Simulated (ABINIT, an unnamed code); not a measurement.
# GaN (F-43m): elastic constants by linear response, part 4 of 4

Wanted: the second derivatives of the energy of GaN (F-43m) by strain, field and displacement.

ABINIT 10.8.3; DFT LDA, scalar-relativistic, plane waves, PseudoDojo norm-conserving pseudopotentials.

So far. Step 6 (Linear response at Γ): The acoustic modes at Γ come out as far as 1.2 cm⁻¹ from zero, where they should vanish, a small numerical error; the Born charges miss their sum rule by 1.2e-4 e, which is good. Step 7 (Zone-centre analysis): The rule moves no optical mode by more than 0.1 cm⁻¹.

### 9. Finite strains in the unnamed code

Finite strains of the cell give the same constants by another road.

This step: DFT LDA, scalar-relativistic, plane waves, PseudoDojo norm-conserving pseudopotentials (unnamed code).

Contents of input.yaml:

```yaml
crystal:
  lattice:
    - [-2.2266152226, 0.0, 2.2266152226]
    - [0.0, 2.2266152226, 2.2266152226]
    - [-2.2266152226, 2.2266152226, 0.0]
  atoms:
    - { symbol: Ga, position: [0.0, 0.0, 0.0] }
    - { symbol: "N", position: [0.75, 0.75, 0.75] }
kpoints:
  mp_grid: { grid: [12, 12, 12] }
hamiltonian:
  xc: lda
  pseudopotentials: { kind: nc, accuracy: standard }
scf:
  occupations: { method: fixed }
output:
  forces: true
  stress: true
  eigenvalues: true
basis:
  ecutwfc: 1387.781
elastic:
  mode: relaxed_ion
```

Started as:

```
dft run input.yaml --threads 4 --pin off --max-ram 16384MiB --backend cpu --events-out ev --progress --plain --runs-dir out
```

Log:

```text
Engine: dft, aarch64-unknown-linux-gnu
Pseudopotentials: kind: nc
Pseudopotential: Ga, nc, valence charge 13, recommended cutoff 1088.45545 eV (normal), Ga.nc.paw (PseudoDojo's, or run here from an input of PseudoDojo's; its table is named by hamiltonian.pseudopotentials.accuracy)
Pseudopotential: N, nc, valence charge 5, recommended cutoff 1142.878222 eV (normal), N.nc.paw (PseudoDojo's, or run here from an input of PseudoDojo's; its table is named by hamiltonian.pseudopotentials.accuracy)
Functional definition: SPW92
  exchange = slater_x
  correlation = pw_c
Crystal: 2 atoms, lattice volume = 22.078 Å³
Basis set: ecut = 1387.781 eV, 2637 PW (Γ)
Bands: 13, of which v1, the nominal top of the filled ones, is band 9 counted from 1 (8 counted from 0)
Symmetry: 24 space group operations
Space group: F-43m (ITA 216), of the structure as read, at distance tolerance 2.8e-5 Å
k-points: 72 of 1728 (time reversal used)
Non-local potential: Ga, projectors of the file, l = 0: 2, l = 1: 2, l = 2: 2
Non-local potential: N, projectors of the file, l = 0: 2, l = 1: 2
Initial density: superposition of atomic densities (chi_scale 0.1, normalization cell, long waves kept (reshape's long-wave potential 0.00 eV rms))
Initial wavefunctions: pseudopotential atomic-orbital guess
Functional: x = slater, c = lda
SCF iter   1: F=—  HF=-2361.877385 eV  |F-HF|=—  |Δ(HF+E_count)|=         —  Δρ=9.21e-2  dr2=2.08e0  ethr=3.10e-3  ⟨swp⟩=5.5  Hψ=4723  notcnv=0  defer=140
preconditioner: auto → none  [insulator: Δε(μ)=2.851 eV  Ē_g=19.296 eV  n_scr=8 (ndim 8)  ℏωp=33.5 eV  f_vac=0.000  ε∞_Penn≈4.0]
SCF iter   2: F=—  HF=-2361.373449 eV  |F-HF|=—  |Δ(HF+E_count)|=   5.04e-1  Δρ=5.37e-2  dr2=3.99e-1  ethr=3.10e-3  ⟨swp⟩=2.7  Hψ=2181  notcnv=0  defer=137
SCF iter   3: F=—  HF=-2361.265739 eV  |F-HF|=—  |Δ(HF+E_count)|=   1.08e-1  Δρ=1.58e-2  dr2=2.98e-2  ethr=2.21e-3  ⟨swp⟩=2.3  Hψ=1366  notcnv=0  defer=142
SCF iter   4: F=—  HF=-2361.257759 eV  |F-HF|=—  |Δ(HF+E_count)|=   7.98e-3  Δρ=2.80e-3  dr2=6.78e-4  ethr=1.66e-4  ⟨swp⟩=2.1  Hψ=1280  notcnv=0  defer=142
SCF iter   5: F=—  HF=-2361.257636 eV  |F-HF|=—  |Δ(HF+E_count)|=   1.23e-4  Δρ=2.65e-4  dr2=4.00e-6  ethr=3.76e-6  ⟨swp⟩=2.1  Hψ=1644  notcnv=0  defer=142
SCF iter   6: F=—  HF=-2361.257642 eV  |F-HF|=—  |Δ(HF+E_count)|=   6.27e-6  Δρ=8.14e-5  dr2=5.73e-7  ethr=2.22e-8  ⟨swp⟩=2.3  Hψ=1535  notcnv=0  defer=9
SCF iter   7: F=—  HF=-2361.257642 eV  |F-HF|=—  |Δ(HF+E_count)|=   3.32e-8  Δρ=1.92e-5  dr2=3.09e-8  ethr=3.19e-9  ⟨swp⟩=2.1  Hψ=1390  notcnv=0
SCF iter   8: F=—  HF=-2361.257642 eV  |F-HF|=—  |Δ(HF+E_count)|=   9.81e-9  Δρ=1.08e-6  dr2=7.39e-11  ethr=1.71e-10  ⟨swp⟩=2.7  Hψ=1456  notcnv=0
SCF iter   9: F=—  HF=-2361.257642 eV  |F-HF|=—  |Δ(HF+E_count)|=  2.18e-11  Δρ=9.18e-8  dr2=4.76e-13  ethr=4.10e-13 (applied; sched 1.00e-12)  ⟨swp⟩=2.1  Hψ=1578  notcnv=0
SCF iter  10: F=-2361.257642 eV  HF=-2361.257642 eV  |F-HF|=4.55e-13  |Δ(HF+E_count)|=    0.00e0  Δρ=4.12e-9  dr2=1.70e-15  ethr=1.00e-12  ⟨swp⟩=6.8  Hψ=4782  notcnv=0
SCF 1 converged in 10 iterations: F = -2361.257642 eV  dr2 = 1.70e-15
Crystal: 2 atoms, lattice volume = 21.990 Å³
Symmetry: 8 space group operations
k-points: 163 of 1728 (time reversal used)
Initial density: handed on by an earlier stage of this run
Initial wavefunctions: those handed on with the density
iter 1 solved again at ethr=1.04e-6 eV; its pass at ethr=3.10e-3 eV (dr2=1.88e-4 eV) is discarded
SCF iter   1: F=—  HF=-2361.257376 eV  |F-HF|=—  |Δ(HF+E_count)|=         —  Δρ=9.46e-4  dr2=1.97e-4  ethr=1.04e-6  ⟨swp⟩=2.5  Hψ=14049  notcnv=0  defer=257
preconditioner: auto → none  [insulator: Δε(μ)=2.030 eV  Ē_g=19.027 eV  n_scr=8 (ndim 8)  ℏωp=33.6 eV  f_vac=0.000  ε∞_Penn≈4.1]
SCF iter   2: F=—  HF=-2361.257333 eV  |F-HF|=—  |Δ(HF+E_count)|=   4.34e-5  Δρ=4.73e-4  dr2=3.90e-5  ethr=1.04e-6  ⟨swp⟩=2.0  Hψ=2969  notcnv=0  defer=187
SCF iter   3: F=—  HF=-2361.257322 eV  |F-HF|=—  |Δ(HF+E_count)|=   1.08e-5  Δρ=1.31e-4  dr2=2.00e-6  ethr=2.16e-7  ⟨swp⟩=2.1  Hψ=2640  notcnv=0  defer=6
SCF iter   4: F=—  HF=-2361.257321 eV  |F-HF|=—  |Δ(HF+E_count)|=   1.33e-6  Δρ=1.64e-5  dr2=1.91e-8  ethr=1.11e-8  ⟨swp⟩=2.6  Hψ=3522  notcnv=0  defer=1
SCF iter   5: F=—  HF=-2361.257321 eV  |F-HF|=—  |Δ(HF+E_count)|=   3.69e-9  Δρ=8.41e-6  dr2=6.78e-9  ethr=1.06e-10  ⟨swp⟩=2.3  Hψ=3377  notcnv=0  defer=1
SCF iter   6: F=—  HF=-2361.257321 eV  |F-HF|=—  |Δ(HF+E_count)|=   3.19e-9  Δρ=1.53e-6  dr2=1.86e-10  ethr=3.77e-11  ⟨swp⟩=2.5  Hψ=3665  notcnv=0  defer=1
SCF iter   7: F=—  HF=-2361.257321 eV  |F-HF|=—  |Δ(HF+E_count)|=  9.28e-11  Δρ=8.60e-8  dr2=8.41e-13  ethr=1.03e-12  ⟨swp⟩=2.4  Hψ=3321  notcnv=0  defer=1
SCF iter   8: F=-2361.257321 eV  HF=-2361.257321 eV  |F-HF|=9.09e-13  |Δ(HF+E_count)|=    0.00e0  Δρ=7.92e-9  dr2=4.52e-15  ethr=1.00e-12  ⟨swp⟩=5.0  Hψ=8474  notcnv=0
SCF 2 converged in 8 iterations: F = -2361.257321 eV  dr2 = 4.52e-15
Crystal: 2 atoms, lattice volume = 22.167 Å³
Basis set: ecut = 1387.781 eV, 2653 PW (Γ)
iter 1 solved again at ethr=5.21e-11 eV; its pass at ethr=3.10e-3 eV (dr2=9.37e-9 eV) is discarded
SCF iter   1: F=—  HF=-2361.257323 eV  |F-HF|=—  |Δ(HF+E_count)|=         —  Δρ=8.38e-6  dr2=1.08e-8  ethr=5.21e-11  ⟨swp⟩=3.1  Hψ=12912  notcnv=0  defer=175
preconditioner: auto → none  [insulator: Δε(μ)=1.976 eV  Ē_g=18.962 eV  n_scr=8 (ndim 8)  ℏωp=33.5 eV  f_vac=0.000  ε∞_Penn≈4.1]
SCF iter   2: F=—  HF=-2361.257323 eV  |F-HF|=—  |Δ(HF+E_count)|=   1.82e-9  Δρ=4.10e-6  dr2=2.34e-9  ethr=5.21e-11  ⟨swp⟩=2.1  Hψ=3101  notcnv=0  defer=175
SCF iter   3: F=—  HF=-2361.257323 eV  |F-HF|=—  |Δ(HF+E_count)|=  5.13e-10  Δρ=1.90e-6  dr2=2.29e-10  ethr=1.30e-11  ⟨swp⟩=2.1  Hψ=3128  notcnv=0  defer=175
SCF iter   4: F=—  HF=-2361.257323 eV  |F-HF|=—  |Δ(HF+E_count)|=  4.05e-11  Δρ=2.47e-7  dr2=3.50e-12  ethr=1.27e-12  ⟨swp⟩=1.2  Hψ=2203  notcnv=0  defer=175
SCF iter   5: F=-2361.257323 eV  HF=-2361.257323 eV  |F-HF|=9.09e-13  |Δ(HF+E_count)|=    0.00e0  Δρ=3.58e-8  dr2=7.50e-14  ethr=1.00e-12  ⟨swp⟩=3.6  Hψ=9583  notcnv=0
SCF 3 converged in 5 iterations: F = -2361.257323 eV  dr2 = 7.50e-14
Crystal: 2 atoms, lattice volume = 22.122 Å³
SCF iter   1: F=—  HF=-2361.257562 eV  |F-HF|=—  |Δ(HF+E_count)|=         —  Δρ=1.92e-7  dr2=2.33e-13  ethr=1.00e-12  ⟨swp⟩=7.7  Hψ=15033  notcnv=0  defer=209
preconditioner: auto → none  [insulator: Δε(μ)=1.992 eV  Ē_g=18.979 eV  n_scr=8 (ndim 8)  ℏωp=33.5 eV  f_vac=0.000  ε∞_Penn≈4.1]
SCF iter   2: F=-2361.257562 eV  HF=-2361.257562 eV  |F-HF|=4.55e-13  |Δ(HF+E_count)|=  1.82e-12  Δρ=9.60e-8  dr2=5.68e-14  ethr=1.00e-12  ⟨swp⟩=3.5  Hψ=10918  notcnv=0
[...]
SCF 8 converged in 7 iterations: F = -2361.257464 eV  dr2 = 7.44e-14
relax step   3: F+E_penalty+E_count = -2361.25746428 eV  Δ(F+E_penalty+E_count) = -2.434e-5 eV  max|allowed force component| = 7.611e-7 eV/Å  Δτ_max = 0.0010 Å  (7 SCF iters, accepted)
[...]
relax step   1: F+E_penalty+E_count = -2361.25758494 eV  Δ(F+E_penalty+E_count) = +0.000e0 eV  max|allowed force component| = 1.809e-2 eV/Å  Δτ_max = 0.0000 Å  (9 SCF iters, accepted)
[...]
relax step   2: F+E_penalty+E_count = -2361.25759739 eV  Δ(F+E_penalty+E_count) = -1.245e-5 eV  max|allowed force component| = 6.797e-7 eV/Å  Δτ_max = 0.0007 Å  (8 SCF iters, accepted)
[...]
relax step   1: F+E_penalty+E_count = -2361.25758494 eV  Δ(F+E_penalty+E_count) = +0.000e0 eV  max|allowed force component| = 1.809e-2 eV/Å  Δτ_max = 0.0000 Å  (9 SCF iters, accepted)
[...]
relax step   2: F+E_penalty+E_count = -2361.25759739 eV  Δ(F+E_penalty+E_count) = -1.245e-5 eV  max|allowed force component| = 5.262e-9 eV/Å  Δτ_max = 0.0007 Å  (8 SCF iters, accepted)
[...]
relax step   1: F+E_penalty+E_count = -2361.25741449 eV  Δ(F+E_penalty+E_count) = +0.000e0 eV  max|allowed force component| = 3.619e-2 eV/Å  Δτ_max = 0.0000 Å  (10 SCF iters, accepted)
iter 1 solved again at ethr=3.59e-8 eV; its pass at ethr=3.10e-3 eV (dr2=6.47e-6 eV) is discarded
SCF iter   1: F=—  HF=-2361.257467 eV  |F-HF|=—  |Δ(HF+E_count)|=         —  Δρ=2.52e-4  dr2=7.14e-6  ethr=3.59e-8  ⟨swp⟩=2.1  Hψ=21640  notcnv=0  defer=560
SCF iter   2: F=—  HF=-2361.257472 eV  |F-HF|=—  |Δ(HF+E_count)|=   5.39e-6  Δρ=1.03e-4  dr2=5.86e-7  ethr=3.59e-8  ⟨swp⟩=2.0  Hψ=5778  notcnv=0  defer=25
SCF iter   3: F=—  HF=-2361.257464 eV  |F-HF|=—  |Δ(HF+E_count)|=   8.20e-6  Δρ=3.26e-5  dr2=4.45e-8  ethr=3.25e-9  ⟨swp⟩=1.9  Hψ=4709  notcnv=0  defer=3
SCF iter   4: F=—  HF=-2361.257464 eV  |F-HF|=—  |Δ(HF+E_count)|=   5.13e-9  Δρ=4.63e-6  dr2=1.62e-9  ethr=2.47e-10  ⟨swp⟩=2.1  Hψ=6013  notcnv=0  defer=3
SCF iter   5: F=—  HF=-2361.257464 eV  |F-HF|=—  |Δ(HF+E_count)|=  2.38e-10  Δρ=1.44e-6  dr2=3.59e-10  ethr=8.98e-12  ⟨swp⟩=2.3  Hψ=5955  notcnv=0  defer=3
SCF iter   6: F=—  HF=-2361.257464 eV  |F-HF|=—  |Δ(HF+E_count)|=  9.64e-11  Δρ=4.67e-7  dr2=1.07e-11  ethr=2.00e-12  ⟨swp⟩=2.0  Hψ=4487  notcnv=0  defer=3
SCF iter   7: F=—  HF=-2361.257464 eV  |F-HF|=—  |Δ(HF+E_count)|=  9.09e-13  Δρ=5.16e-8  dr2=1.21e-13  ethr=5.95e-14 (applied; sched 1.00e-12)  ⟨swp⟩=2.4  Hψ=5501  notcnv=0  defer=3
SCF iter   8: F=-2361.257464 eV  HF=-2361.257464 eV  |F-HF|=0.00e0  |Δ(HF+E_count)|=  4.55e-13  Δρ=8.71e-9  dr2=4.56e-15  ethr=1.00e-12  ⟨swp⟩=4.6  Hψ=12867  notcnv=0
SCF 17 converged in 8 iterations: F = -2361.257464 eV  dr2 = 4.56e-15
relax step   2: F+E_penalty+E_count = -2361.25746428 eV  Δ(F+E_penalty+E_count) = -4.979e-5 eV  max|allowed force component| = 1.751e-6 eV/Å  Δτ_max = 0.0014 Å  (8 SCF iters, accepted)
iter 1 solved again at ethr=1.00e-12 eV; its pass at ethr=3.10e-3 eV (dr2=1.03e-14 eV) is discarded
SCF iter   1: F=—  HF=-2361.257464 eV  |F-HF|=—  |Δ(HF+E_count)|=         —  Δρ=8.71e-9  dr2=4.57e-15  ethr=1.00e-12  ⟨swp⟩=2.1  Hψ=20585  notcnv=0  defer=4
SCF iter   2: F=-2361.257464 eV  HF=-2361.257464 eV  |F-HF|=4.55e-13  |Δ(HF+E_count)|=  1.36e-12  Δρ=3.48e-9  dr2=5.49e-16  ethr=1.00e-12  ⟨swp⟩=5.0  Hψ=14370  notcnv=0
SCF 18 converged in 2 iterations: F = -2361.257464 eV  dr2 = 5.49e-16
SCF converged after 10 iterations
Free energy (F): -2361.257642 eV
Harris-Foulkes:  -2361.257642 eV  (|F-HF|=4.55e-13)
Internal energy: -2361.257642 eV  (E = F + TS)
E sigma→0 (E₀):  -2361.257642 eV
Fermi energy:    10.812681 eV
--- Per-component energies (eV) ---
  E_band       = 12.726167
  E_kinetic    = 1904.883312
  E_local      = -1527.719068  (includes V_loc(G=0)·N_el)
  E_nonlocal   = -1070.177984
  E_hartree    = 582.928709
  E_xc         = -644.570088
  E_vxc        = -460.117511  (∫ρ·V_xc dr)
  E_ewald      = -1606.602522
  E_smearing   = -0.000000  (= −TS)
  E_closure    = 0.000000  (closes the sum)
  Σ components = -2361.257642   (vs F -2361.257642, Δ=0.00e0)
--- Forces (eV/Å), atoms counted from 1 ---
  atom   1  Ga     0.00000000     0.00000000     0.00000000
  atom   2  N     -0.00000000     0.00000000    -0.00000000
  max |Σ_I F_I| component: 1.48e-16 eV/Å
--- Stress (GPa, compression-positive) ---
        0.001243      -0.000000       0.000000
        0.000000       0.001243       0.000000
        0.000000       0.000000       0.001243
  P = ⅓ Tr σ = 0.0012 GPa (0.012 kbar)
--- Band table (eV; the first three rows and the last of 72) ---
  k-point 0: bands = [... 5 lower, -2.5272, 10.8127, 10.8127, 10.8127, 12.8211, 21.1975, 21.1975, 21.1975]
  k-point 1: bands = [... 5 lower, -2.5283, 10.0094, 10.7330, 10.7330, 13.4383, 20.8265, 21.3202, 21.3202]
  k-point 2: bands = [... 5 lower, -2.5289, 8.5262, 10.5255, 10.5255, 14.3625, 20.1405, 21.5672, 21.5672]
  k-point 71: bands = [... 5 lower, -0.2853, 4.9010, 6.9188, 6.9548, 17.0278, 19.4117, 21.2827, 21.9045]
--- Elastic constants: 2 strain directions × 4 members + reference (group order 24) ---
  dense FFT box of the reference and of every strained cell: 40×40×40
  strains applied: 11, 23; error gains: componentwise 1.00 (the most a stress slope's error grows in a printed constant), spectral 1.73 (1 for all six strains in a standard setting)
  C = ∂σ_k/∂η_j (tension-positive GPa; Voigt order 11 22 33 23 13 12):
       289.779    159.098    159.098     -0.000      0.000      0.000
       159.098    289.779    159.098     -0.000      0.000      0.000
       159.098    159.098    289.779     -0.000      0.000     -0.000
         0.000     -0.000     -0.000    160.711      0.000      0.000
         0.000      0.000      0.000     -0.000    160.711     -0.000
         0.000     -0.000      0.000      0.000     -0.000    160.711
  reference stress σ⁰ (GPa):     -0.001     -0.001     -0.001     -0.000     -0.000      0.000
  C* (energy form; C + prestress term) asymmetry max|C*_kj − C*_jk| = 5.684e-14 GPa — a small one proves nothing (zero by symmetry where the batch's group is 432, −43m or m−3m); a large one is finite-difference/SCF noise where every solve meets its electron count
  moduli (Voigt/Reuss/Hill, GPa): K = 202.66/202.66/202.66   G = 122.56/101.47/112.02   E = 283.77   ν = 0.267
  mechanically stable: yes (min eigenvalue of sym C = 130.68 GPa)
  strain η (Voigt 11):  stress-route row diagonal C_11 = 289.78 GPa, energy-path curvature d²(F+E_count+ΔE)/dδ²/Ω₀ = 289.78 GPa
    cells at ±δ against ±2δ: C31 159.10 and 159.11 GPa, apart by 0.00 % of the column's largest entry
         δ    σ_11 (GPa)             F (eV)   n_scf  n_hpsi   n_pw
    -4.000e-3      -1.1642       -2361.2573210       8   43377   2637   relax 0 steps, max|allowed force component| 1.73e-17 eV/Å
    -2.000e-3      -0.5818       -2361.2575617       2   27099   2637   relax 0 steps, max|allowed force component| 0.00e0 eV/Å
     2.000e-3       0.5773       -2361.2575620       2   27318   2653   relax 0 steps, max|allowed force component| 1.04e-17 eV/Å
     4.000e-3       1.1540       -2361.2573232       5   32298   2657   relax 0 steps, max|allowed force component| 6.94e-18 eV/Å
  strain η (Voigt 23):  stress-route row diagonal C_44 = 160.71 GPa, energy-path curvature d²(F+E_count+ΔE)/dδ²/Ω₀ = 160.71 GPa
    cells at ±δ against ±2δ: C44 160.71 and 160.71 GPa, apart by 0.00 % of the column's largest entry
         δ    σ_23 (GPa)             F (eV)   n_scf  n_hpsi   n_pw
    -4.000e-3      -0.6428       -2361.2574643       2   37384   2646   relax 3 steps, max|allowed force component| 7.61e-7 eV/Å
    -2.000e-3      -0.3214       -2361.2575974       2   37282   2644   relax 2 steps, max|allowed force component| 6.80e-7 eV/Å
     2.000e-3       0.3214       -2361.2575974       2   37280   2644   relax 2 steps, max|allowed force component| 5.26e-9 eV/Å
     4.000e-3       0.6428       -2361.2574643       2   37293   2646   relax 2 steps, max|allowed force component| 1.75e-6 eV/Å
```

Run time: 89 s. Hardware: 4 threads of Arm Neoverse V2, shared host; peak memory 0.68 GiB; 5.8 min of CPU time.

Read from the output:

| Property | Result |
| --- | --- |
| pressure | 0.001243 GPa |

The Voigt bulk modulus by finite strains is 202.7 GPa.

### 10. The two compared

The two runs side by side. Further quantities:

```csv
quantity,ABINIT,unnamed code
C11 (GPa),289.8,289.8
C12 (GPa),159.1,159.1
C13 (GPa),159.1,159.1
C22 (GPa),289.8,289.8
C23 (GPa),159.1,159.1
C33 (GPa),289.8,289.8
C44 (GPa),160.7,160.7
C55 (GPa),160.7,160.7
C66 (GPa),160.7,160.7
```

### 11. Results

| Property | Result |
| --- | --- |
| space group after relaxation | F-43m |
| volume per atom | 11.0 Å³ |
| highest optical zone-centre mode (no LO-TO term) | 553.7 cm⁻¹ |
| highest mode moved by the LO-TO term | 734.1 cm⁻¹ |
| mean high-frequency dielectric constant | 5.75 |
| largest Born charge in size (third of the trace) | 2.65 e |
| mean static dielectric constant | 10.1 |
| C11, C33, C44, C12 (relaxed ions) | 289.8, 289.8, 160.7, 159.1 GPa |
| imaginary optical modes at the zone centre (no q mesh in this session) | none |

GaN (F-43m) has a bulk modulus of 202.6 GPa (Voigt mean, relaxed ions). Its largest piezoelectric constant is 0.41 C/m² in size. At the LDA level the optical modes of GaN (F-43m) at the zone centre (no LO-TO term) lie at 554 cm⁻¹. Along the directions run, the highest mode that the macroscopic field moves lies at 734 cm⁻¹. Lattice motion raises the mean dielectric constant from 5.754 to 10.12. Letting the ions relax under strain lowers the stiffness by up to 45 GPa. Strain response and finite strains agree within 0.0 % of the largest constant. The Born charge of N is -2.645 e against a formal charge of -3, somewhat under it. The Lyddane-Sachs-Teller relation holds: (ωLO/ωTO)² is 1.76 and ε₀/ε∞ is 1.76. These are harmonic frequencies at zero temperature: anharmonic shifts and linewidths and thermal expansion are left out. The structure comes from a database and need not be the phase that is stable at ambient conditions.

[Host names and launcher messages were left out of these logs when they were recorded.]

[Logs are printed without paths, hosts, clocks, repeated set-up lines and the standing remarks that a program may print on its own settings, such as how far it seeks lower states.]

[Hosts, paths, dates, database ids (printed as entryN), source tags and the programs' standing remarks are cut or masked in the printed files.]
